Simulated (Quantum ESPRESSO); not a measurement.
# Cr3Te4: which magnetic order is lowest, part 3 of 3

Aim: find out which collinear order of Cr3Te4 costs least.

Quantum ESPRESSO 7.5; PBEsol with U = 3.5 eV on Cr d (ortho-atomic projectors); plane waves with GBRV 1.5 PBEsol potentials, no spin-orbit coupling.

So far, absolute magnetization (μB): step 2 (start 1: ferro +++) 13.7; step 3 (run 2, typed as ferri +−−) 13.0; step 4 (start 3: ferri ++−) 12.8; step 7 (the lowest state again, with its states saved) 13.7.

## 8. Projections on atomic orbitals

Level of this step: PBEsol with U = 3.5 eV on Cr d (ortho-atomic projectors); plane waves with GBRV 1.5 PBEsol potentials, no spin-orbit coupling, projections on orthogonalised atomic orbitals (Quantum ESPRESSO).

projwfc.x projects the saved states on orthogonalised atomic orbitals of the pseudopotential files.

The program printed:

```text
[banner, memory and clock lines left out]
Program PROJWFC v.7.5 starts

     [... lines left out ...]
     IMPORTANT: XC functional enforced from input :
     Exchange-correlation= PBESOL
                           (   1   4  10   8   0   0   0)
     Any further DFT definition will be discarded
     Please, verify this is what you really want

     G-vector sticks info

     Check: negative core charge=   -0.000001

     negative rho (up, down):  0.000E+00 1.213E-02

     Gaussian broadening (read from input): ngauss,degauss=   0    0.010000

     Calling projwave ....

  Problem Sizes
  natomwfc =           46
  nbnd     =           53
  nkstot   =          136
  npwx     =         5092
  nkb      =          106

     Atomic states used for projection
     (read from pseudopotential files):

     state #   1: atom   1 (Cr ), wfc  1 (l=0 m= 1)
     state #   2: atom   1 (Cr ), wfc  2 (l=1 m= 1)
     state #   3: atom   1 (Cr ), wfc  2 (l=1 m= 2)
     state #   4: atom   1 (Cr ), wfc  2 (l=1 m= 3)
     state #   5: atom   1 (Cr ), wfc  3 (l=0 m= 1)
     state #   6: atom   1 (Cr ), wfc  4 (l=2 m= 1)
     state #   7: atom   1 (Cr ), wfc  4 (l=2 m= 2)
     state #   8: atom   1 (Cr ), wfc  4 (l=2 m= 3)
     state #   9: atom   1 (Cr ), wfc  4 (l=2 m= 4)
     state #  10: atom   1 (Cr ), wfc  4 (l=2 m= 5)
     state #  11: atom   2 (Cr ), wfc  1 (l=0 m= 1)
     state #  12: atom   2 (Cr ), wfc  2 (l=1 m= 1)
     state #  13: atom   2 (Cr ), wfc  2 (l=1 m= 2)
     state #  14: atom   2 (Cr ), wfc  2 (l=1 m= 3)
[...]
state #  19: atom   2 (Cr ), wfc  4 (l=2 m= 4)
     state #  20: atom   2 (Cr ), wfc  4 (l=2 m= 5)
     state #  21: atom   3 (Cr ), wfc  1 (l=0 m= 1)
     state #  22: atom   3 (Cr ), wfc  2 (l=1 m= 1)
     state #  23: atom   3 (Cr ), wfc  2 (l=1 m= 2)
     state #  24: atom   3 (Cr ), wfc  2 (l=1 m= 3)
     state #  25: atom   3 (Cr ), wfc  3 (l=0 m= 1)
     state #  26: atom   3 (Cr ), wfc  4 (l=2 m= 1)
     state #  27: atom   3 (Cr ), wfc  4 (l=2 m= 2)
     state #  28: atom   3 (Cr ), wfc  4 (l=2 m= 3)
     state #  29: atom   3 (Cr ), wfc  4 (l=2 m= 4)
     state #  30: atom   3 (Cr ), wfc  4 (l=2 m= 5)
     state #  31: atom   4 (Te ), wfc  1 (l=0 m= 1)
     state #  32: atom   4 (Te ), wfc  2 (l=1 m= 1)
     state #  33: atom   4 (Te ), wfc  2 (l=1 m= 2)
     state #  34: atom   4 (Te ), wfc  2 (l=1 m= 3)
     state #  35: atom   5 (Te ), wfc  1 (l=0 m= 1)
     state #  36: atom   5 (Te ), wfc  2 (l=1 m= 1)
     state #  37: atom   5 (Te ), wfc  2 (l=1 m= 2)
     state #  38: atom   5 (Te ), wfc  2 (l=1 m= 3)
     state #  39: atom   6 (Te ), wfc  1 (l=0 m= 1)
     state #  40: atom   6 (Te ), wfc  2 (l=1 m= 1)
     state #  41: atom   6 (Te ), wfc  2 (l=1 m= 2)
     state #  42: atom   6 (Te ), wfc  2 (l=1 m= 3)
     state #  43: atom   7 (Te ), wfc  1 (l=0 m= 1)
     state #  44: atom   7 (Te ), wfc  2 (l=1 m= 1)
     state #  45: atom   7 (Te ), wfc  2 (l=1 m= 2)
     state #  46: atom   7 (Te ), wfc  2 (l=1 m= 3)

 [... projections of the bands left out ...]

Lowdin Charges:

     Atom #   1: total charge =  13.1381, s =  2.5350, p =  5.9965, d =  4.6066,
                 spin up      =   8.6432, s =  1.2992,
                 spin up      =   8.6432, p =  2.9984, pz=  0.9994, px=  0.9995, py=  0.9995,
                 spin up      =   8.6432, d =  4.3456, dz2=  0.7634, dxz=  0.9446, dyz=  0.9457, dx2-y2=  0.9634, dxy=  0.7286,
                 spin down    =   4.4949, s =  1.2358,
                 spin down    =   4.4949, p =  2.9981, pz=  0.9994, px=  0.9994, py=  0.9994,
                 spin down    =   4.4949, d =  0.2610, dz2=  0.0949, dxz=  0.0274, dyz=  0.0210, dx2-y2=  0.0221, dxy=  0.0956,
                 polarization =   4.1483, s =  0.0634, p =  0.0003, d =  4.0846,
     Atom #   2: total charge =  13.1224, s =  2.5604, p =  5.9970, d =  4.5651,
                 spin up      =   8.5656, s =  1.3192,
                 spin up      =   8.5656, p =  2.9986, pz=  0.9996, px=  0.9995, py=  0.9995,
                 spin up      =   8.5656, d =  4.2478, dz2=  0.9433, dxz=  0.8336, dyz=  0.7423, dx2-y2=  0.8217, dxy=  0.9069,
                 spin down    =   4.5568, s =  1.2412,
                 spin down    =   4.5568, p =  2.9984, pz=  0.9994, px=  0.9995, py=  0.9994,
                 spin down    =   4.5568, d =  0.3172, dz2=  0.0270, dxz=  0.0714, dyz=  0.1028, dx2-y2=  0.0743, dxy=  0.0418,
                 polarization =   4.0089, s =  0.0780, p =  0.0002, d =  3.9306,
     Atom #   3: total charge =  13.1224, s =  2.5604, p =  5.9970, d =  4.5651,
                 spin up      =   8.5656, s =  1.3192,
                 spin up      =   8.5656, p =  2.9986, pz=  0.9996, px=  0.9995, py=  0.9995,
                 spin up      =   8.5656, d =  4.2478, dz2=  0.9433, dxz=  0.8336, dyz=  0.7423, dx2-y2=  0.8217, dxy=  0.9069,
                 spin down    =   4.5568, s =  1.2412,
                 spin down    =   4.5568, p =  2.9984, pz=  0.9994, px=  0.9995, py=  0.9994,
                 spin down    =   4.5568, d =  0.3172, dz2=  0.0270, dxz=  0.0714, dyz=  0.1028, dx2-y2=  0.0743, dxy=  0.0418,
                 polarization =   4.0089, s =  0.0780, p =  0.0002, d =  3.9306,
     Atom #   4: total charge =   6.5442, s =  1.8935, p =  4.6507, d =  0.0000,
                 spin up      =   3.0057, s =  0.9471,
                 spin up      =   3.0057, p =  2.0586, pz=  0.7041, px=  0.6791, py=  0.6754,
                 spin up      =   3.0057, d =  0.0000, dz2=  0.0000, dxz=  0.0000, dyz=  0.0000, dx2-y2=  0.0000, dxy=  0.0000,
                 spin down    =   3.5385, s =  0.9464,
                 spin down    =   3.5385, p =  2.5921, pz=  0.8804, px=  0.8602, py=  0.8515,
                 spin down    =   3.5385, d =  0.0000, dz2=  0.0000, dxz=  0.0000, dyz=  0.0000, dx2-y2=  0.0000, dxy=  0.0000,
                 polarization =  -0.5328, s =  0.0006, p = -0.5334, d =  0.0000,
     Atom #   5: total charge =   6.5442, s =  1.8935, p =  4.6507, d =  0.0000,
                 spin up      =   3.0057, s =  0.9471,
                 spin up      =   3.0057, p =  2.0586, pz=  0.7041, px=  0.6791, py=  0.6754,
                 spin up      =   3.0057, d =  0.0000, dz2=  0.0000, dxz=  0.0000, dyz=  0.0000, dx2-y2=  0.0000, dxy=  0.0000,
                 spin down    =   3.5385, s =  0.9464,
                 spin down    =   3.5385, p =  2.5921, pz=  0.8804, px=  0.8602, py=  0.8515,
                 spin down    =   3.5385, d =  0.0000, dz2=  0.0000, dxz=  0.0000, dyz=  0.0000, dx2-y2=  0.0000, dxy=  0.0000,
                 polarization =  -0.5328, s =  0.0006, p = -0.5334, d =  0.0000,
     Atom #   6: total charge =   6.4534, s =  1.8944, p =  4.5589, d =  0.0000,
                 spin up      =   2.9080, s =  0.9475,
                 spin up      =   2.9080, p =  1.9605, pz=  0.6535, px=  0.6502, py=  0.6569,
                 spin up      =   2.9080, d =  0.0000, dz2=  0.0000, dxz=  0.0000, dyz=  0.0000, dx2-y2=  0.0000, dxy=  0.0000,
                 spin down    =   3.5454, s =  0.9469,
                 spin down    =   3.5454, p =  2.5984, pz=  0.8499, px=  0.8736, py=  0.8749,
                 spin down    =   3.5454, d =  0.0000, dz2=  0.0000, dxz=  0.0000, dyz=  0.0000, dx2-y2=  0.0000, dxy=  0.0000,
                 polarization =  -0.6373, s =  0.0006, p = -0.6379, d =  0.0000,
     Atom #   7: total charge =   6.4534, s =  1.8944, p =  4.5589, d =  0.0000,
                 spin up      =   2.9080, s =  0.9475,
                 spin up      =   2.9080, p =  1.9605, pz=  0.6535, px=  0.6502, py=  0.6569,
                 spin up      =   2.9080, d =  0.0000, dz2=  0.0000, dxz=  0.0000, dyz=  0.0000, dx2-y2=  0.0000, dxy=  0.0000,
                 spin down    =   3.5454, s =  0.9469,
                 spin down    =   3.5454, p =  2.5984, pz=  0.8499, px=  0.8736, py=  0.8749,
                 spin down    =   3.5454, d =  0.0000, dz2=  0.0000, dxz=  0.0000, dyz=  0.0000, dx2-y2=  0.0000, dxy=  0.0000,
                 polarization =  -0.6373, s =  0.0006, p = -0.6379, d =  0.0000,
     Spilling Parameter:   0.0094
```

It took 4.4 s on 4 MPI ranks of Intel Xeon Platinum 8559C (Emerald Rapids), shared host; peak memory 0.58 GiB; 17 s of CPU time.

```csv
atom,moment in the sphere (μB),Löwdin moment (μB),Löwdin charge (e)
Cr1,3.726,4.148,13.138
Cr2,3.603,4.009,13.122
Cr3,3.603,4.009,13.122
Te4,-0.269,-0.533,6.544
Te5,-0.269,-0.533,6.544
Te6,-0.314,-0.637,6.453
Te7,-0.314,-0.637,6.453
```

## 9. Occupations of the corrected shells in the lowest state

Occupations of the Hubbard shells:

```
block  type  shell  spin  electrons             occupation numbers
    1    Cr     3d    up      4.346  0.726 0.756 0.948 0.951 0.965
    1    Cr     3d  down      0.261  0.019 0.020 0.029 0.096 0.096
    2    Cr     3d    up      4.248  0.673 0.686 0.961 0.963 0.965
    2    Cr     3d  down     0.3172  0.023 0.024 0.027 0.120 0.123
    3    Cr     3d    up      4.248  0.673 0.686 0.961 0.963 0.965
    3    Cr     3d  down     0.3172  0.023 0.024 0.027 0.120 0.123
```

## 10. Summary of results

```yaml
lowest_state_found: ferromagnetic (from ferro +++)
largest_site_moment: 3.73 μB
next_state_with_moments: ferrimagnetic, 135 meV a seeded atom higher
j_of_the_weightiest_shell: 57.6 meV
```

**Reading.** The largest moment changes by 1.1 % between the kept orders, as for well localised moments. The largest moment reads 3.73 μB in the sphere and 4.15 μB by Löwdin projection; a site moment hangs on how space is shared out. This is the lowest of 3 collinear or spinless starts, no proof of the ground state.

[Logs and program files are shortened in this print: banners, set-up blocks, solver, clock and traceback lines can be left out without a mark of their own.]

[Logs are printed without paths, hosts, clocks, repeated set-up lines and the standing remarks that a program may print on its own settings, such as how far it seeks lower states.]

[Hosts, paths, dates, database ids (printed as entryN), source tags and the programs' standing remarks are cut or masked in the printed files.]

[Where a cell is said to come from a database of computed structures, the database is the Materials Project.]
